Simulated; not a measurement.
# Collinear magnetic orders of CmAs

Wanted: the moments of CmAs and the energy of each order that was tried.

Main program and level: unnamed code; LDA; plane-wave spin-polarised DFT, collinear, default PAW files, self-consistent single point.

This is a report of a sequence of runs, with most program output left out.

In doubt: an open 5f shell, unless half filled, can sit in one of many states (steps 2, 3, 4), so energies may not be the lowest and differences between runs may mislead.

## Step 1: Starting point

It takes space group Fm-3m (No. 225, cubic). Conventional cell: a = 5.901 Å, b = 5.901 Å, c = 5.901 Å, α = 90.00°, β = 90.00°, γ = 90.00°. Cm has 6 As at 2.95 Å nearest. As has 6 Cm at 2.95 Å nearest. Farther neighbours are not listed.

## Step 2: Start 1: ferro +

The first start has every moment pointing the same way.

Contents of input.yaml:

```yaml
crystal:
  lattice:
    - [0.0, 2.9505, 2.9505]
    - [2.9505, 0.0, 2.9505]
    - [2.9505, 2.9505, 0.0]
  atoms:
    - { symbol: Cm, position: [0.5, 0.5, 0.5], spin: 7.0 }
    - { symbol: As, position: [0.0, 0.0, 0.0] }
magnetization:
  spin_polarized: true
kpoints:
  mp_grid: { grid: [10, 10, 10] }
hamiltonian:
  xc: lda
scf:
  occupations: { method: fermi_dirac, width: 0.05 }
  lower_state_search: "off"
checkpoint:
  write: ground.run
  compress: false
  write_wavefunctions: false
  write_every: 100000
output:
  write_density: true
  write_potential: true
  elf: true
  volumetric_format: npy
```

Started as:

```console
> dft run input.yaml --threads 4 --pin off --max-ram 8192MiB --backend cpu --events-out ev --progress --plain --runs-dir out
```

Wall time 7.9 s (4 threads of Intel Xeon Platinum 8488C (Sapphire Rapids), shared host); peak memory 0.51 GiB.

Site moment by atom:

| atom | site moment (μB) |
| --- | --- |
| Cm1 | 6.66 |
| As2 | -0.06 |

The run ends ferromagnetic, with moments up to 6.66 μB.

Spin density in the ac plane of the conventional cell at fractional y = 0.000, with atoms of Cm and As within 0.2 Å of it.

Ten even steps from '_' (-0.01 × 1e0 e/Å³) to '@' (8.33 × 1e0 e/Å³), each cell a mean:
```
____________..++##--____________
______________..::..____________
________________________________
________________________________
________________________________
________________________________
==..________________________..--
@@==________________________::##
##--________________________..++
::..__________________________..
________________________________
________________________________
________________________________
________________________________
____________..--==..____________
____________::##@@==____________
```
Columns run along a (5.9 Å), rows up along c (5.9 Å), edges of the conventional cell, whose origin can differ from the input's. Atoms in or near the plane, at fractional coordinates: Cm at (0.50, 0.00), Cm at (0.00, 0.50), As at (0.00, 0.00), As at (0.50, 0.50).

Valence density in the ac plane of the conventional cell at fractional y = 0.000, with atoms of Cm and As within 0.2 Å of it. It is the smooth field of the valence electrons, not physical close to the nuclei.

Ten steps, logarithmic in the rise over the least value, from '0' (0 e/Å³) to '9' (25 e/Å³), each cell a mean:
```
9631135776411248
5311014554210124
2110001332100012
1000000111000001
2100001111000011
4310011332100124
6531013675211246
8642125997311357
7641124896311357
5421012453110145
3210001221100013
1100000110000001
1100001121000011
3210012443100113
7521124665310136
9731135786421259
```
Columns run along a (5.9 Å), rows up along c (5.9 Å), edges of the conventional cell, whose origin can differ from the input's. Atoms in or near the plane, at fractional coordinates: Cm at (0.50, 0.00), Cm at (0.00, 0.50), As at (0.00, 0.00), As at (0.50, 0.50).

ELF in the ac plane of the conventional cell at fractional y = 0.000, with atoms of Cm and As within 0.2 Å of it. It is the smooth field of the valence electrons, not physical close to the nuclei.

Ten even steps from '_' (0.11) to '@' (0.68), each cell a mean:
```
::**@@##::++##==--**##::++@@%%--
##@@@@##..--######%%++..==@@@@%%
@@@@@@++____--++**==..__--##@@@@
++==--::____..::::....__..--==++
--::____::++########**--____..::
##**--__--@@@@@@@@@@@@**....++##
++##**::==@@@@**==##@@##..==%%**
::++##--++@@##::..==@@##::**##--
--**##::++@@%%--::**@@##::++##==
##%%++..==@@@@%%##@@@@##..--####
**==..__--##@@@@@@@@@@++____--++
::....__..--==++++==--::____..::
####**--____..::--::____::++####
@@@@@@**....++####**--__--@@@@@@
==##@@##..==%%**++##**::==@@@@**
..==@@##::**##--::++##--++@@##::
```
Columns run along a (5.9 Å), rows up along c (5.9 Å), edges of the conventional cell, whose origin can differ from the input's. Atoms in or near the plane, at fractional coordinates: Cm at (0.50, 0.00), Cm at (0.00, 0.50), As at (0.00, 0.00), As at (0.50, 0.50).

## Step 3: Start 2: antiferro q=(0,1/2,1/2) +−

Wavevectors q are in fractions of the reciprocal vectors of the first cell as typed.

Opposed moments come next; the k mesh has the same density, so that energies compare.

The cell is doubled to 4 atoms to hold this order.

input.yaml, the sections that differ from step 2:

```yaml
crystal:
  lattice:
    - [0.0, 2.9505, 2.9505]
    - [5.901, 0.0, 5.901]
    - [5.901, 2.9505, 2.9505]
  atoms:
    - { symbol: Cm, position: [0.5, 0.0, 0.5], spin: 7.0 }
    - { symbol: Cm, position: [0.5, 0.5, 0.5], spin: -7.0 }
    - { symbol: As, position: [0.0, 0.0, 0.0] }
    - { symbol: As, position: [0.0, 0.5, 0.0] }
kpoints:
  mp_grid: { grid: [10, 5, 10] }
# magnetization, hamiltonian, scf, checkpoint: as in step 2
# output: removed
```

Wall time 4.7 s (4 threads); peak memory 0.8 GiB; 18 s of CPU time.

Site moment by atom:

| atom | site moment (μB) |
| --- | --- |
| Cm1 | 6.61 |
| Cm2 | -6.61 |
| As3 | 0.04 |
| As4 | -0.04 |

The run ends antiferromagnetic, with moments up to 6.61 μB.

## Step 4: Run 3 (antiferro q=(0,0,1/2) +−)

A self-consistent run from these starting moments shows which magnetic state they lead to.

This order needs a doubled cell of 4 atoms.

This run holds the same structure in another cell (b 8.345 → 4.173 Å, c 7.227 → 8.345 Å, α 30.0 → 60.0°, β 54.7 → 60.0°).

input.yaml, the sections that differ from step 3:

```yaml
crystal:
  lattice:
    - [0.0, 2.9505, 2.9505]
    - [2.9505, 0.0, 2.9505]
    - [5.901, 5.901, 0.0]
  atoms:
    - { symbol: Cm, position: [0.5, 0.5, 0.25], spin: 7.0 }
    - { symbol: Cm, position: [0.5, 0.5, 0.75], spin: -7.0 }
    - { symbol: As, position: [0.0, 0.0, 0.0] }
    - { symbol: As, position: [0.0, 0.0, 0.5] }
kpoints:
  mp_grid: { grid: [10, 10, 5] }
# magnetization, hamiltonian, scf, checkpoint: as in step 3
```

Wall time 5.1 s (4 threads); peak memory 0.79 GiB; 19 s of CPU time.

Site moment by atom:

| atom | site moment (μB) |
| --- | --- |
| Cm1 | 6.62 |
| Cm2 | -6.62 |
| As3 | 0.00 |
| As4 | 0.00 |

The run ends antiferromagnetic, with moments up to 6.62 μB, 4.13 meV an atom above the first run in free energy.

## Step 5: Ranking

Lowest of the starts tried; no proof of the ground state. Ranking, by row:

| typed order | final state | order kept | energy over the lowest (meV an atom) | energy (meV a magnetic atom) | largest moment (μB) | net moment (μB a cell) | atoms |
| --- | --- | --- | --- | --- | --- | --- | --- |
| ferro + | ferromagnetic | yes | 0 | 0 | 6.661 | 6.949 | 2 |
| antiferro q=(0,1/2,1/2) +- | antiferromagnetic | yes | 0.037 | 0.073 | 6.611 | 0 | 4 |
| antiferro q=(0,0,1/2) +- | antiferromagnetic | yes | 4.135 | 8.27 | 6.62 | 0 | 4 |

## Step 6: Check by the couplings

Couplings from a run on the lowest state (constrained moments), for some of the shells:

| pair | distance (Å) | mean J (meV) | range within the shell (meV) |
| --- | --- | --- | --- |
| Cm–Cm | 4.17 | 0.765 | 0 |
| Cm–Cm | 5.90 | 0.440 | 0 |
| Cm–Cm | 7.23 | -0.197 | 0 |
| Cm–Cm | 8.35 | 0.110 | 0 |
| Cm–Cm | 9.33 | -0.0454 | 0 |
| Cm–Cm | 10.22 | 0.0482 | 0 |

With E = −Σ J e·e over ordered pairs, summed pair by pair out to 11.04 Å, the orders cost (meV a magnetic atom):

| typed order | self-consistent | from the couplings |
| --- | --- | --- |
| ferro + | 0.0 | 0.0 |
| antiferro q=(0,1/2,1/2) +- | 0.1 | 2.4 |
| antiferro q=(0,0,1/2) +- | 8.3 | 7.9 |

## Step 7: Results

```yaml
lowest_state_found: ferromagnetic (typed ferro +)
largest_site_moment_in_that_state: 6.66 μB
net_moment_a_cell_in_that_state: 6.95 μB
next_state: antiferromagnetic, 0.0734 meV a magnetic atom higher
```

Of the runs that finished, the ferromagnetic state from the start «ferro +» lies lowest, with moments up to 6.66 μB, 0.073 meV a magnetic atom below the next, an antiferromagnetic state. The two lowest states lie so close that the mesh, the functional or spin–orbit coupling could swap them. The moments on Cm change by no more than 1 % between the orders, so they keep their size. A coupling run on the lowest state with moments reads a negative rotation (-9.0 meV a cell at q = (0.00, 0.00, 0.17) of its cell, a point of a coarse mesh), so another order, collinear or not, may lie lower; for orders in the ranking the self-consistent energies outweigh this reading. The couplings rank the orders as the self-consistent runs do; the largest miss is 2.33 meV, on an order at 0.0734 meV. The smearing matters: by the energies extrapolated to zero width, «antiferro q=(0,1/2,1/2) +−» would come first. These are free energies at a smearing of 0.05 eV.

Caveats: Only free energies at a smearing of 0.05 eV are compared; with states at the Fermi level the differences shift at zero width. Only the starts of this study were tried, which is no proof of the ground state: further patterns and wavevectors are not in the ranking. The cell is a database entry; whether it is the phase that this substance takes at low temperature was not checked, so the results belong to this structure alone. The program's own search for lower states was off in the run that this rests on. Open f shells have many stationary orbital fillings and no spin–orbit coupling acts here, so the state need not be the lowest and spin-only moments miss the orbital part.

[Logs and program files are shortened in this print: banners, set-up blocks, solver, clock and traceback lines can be left out without a mark of their own.]

[Logs are printed without paths, hosts, clocks, repeated set-up lines and the standing remarks that a program may print on its own settings, such as how far it seeks lower states.]

[Hosts, paths, dates, database ids (printed as entryN), source tags and the programs' standing remarks are cut or masked in the printed files.]

[Where a cell is said to come from a database of computed structures, the database is the Materials Project.]
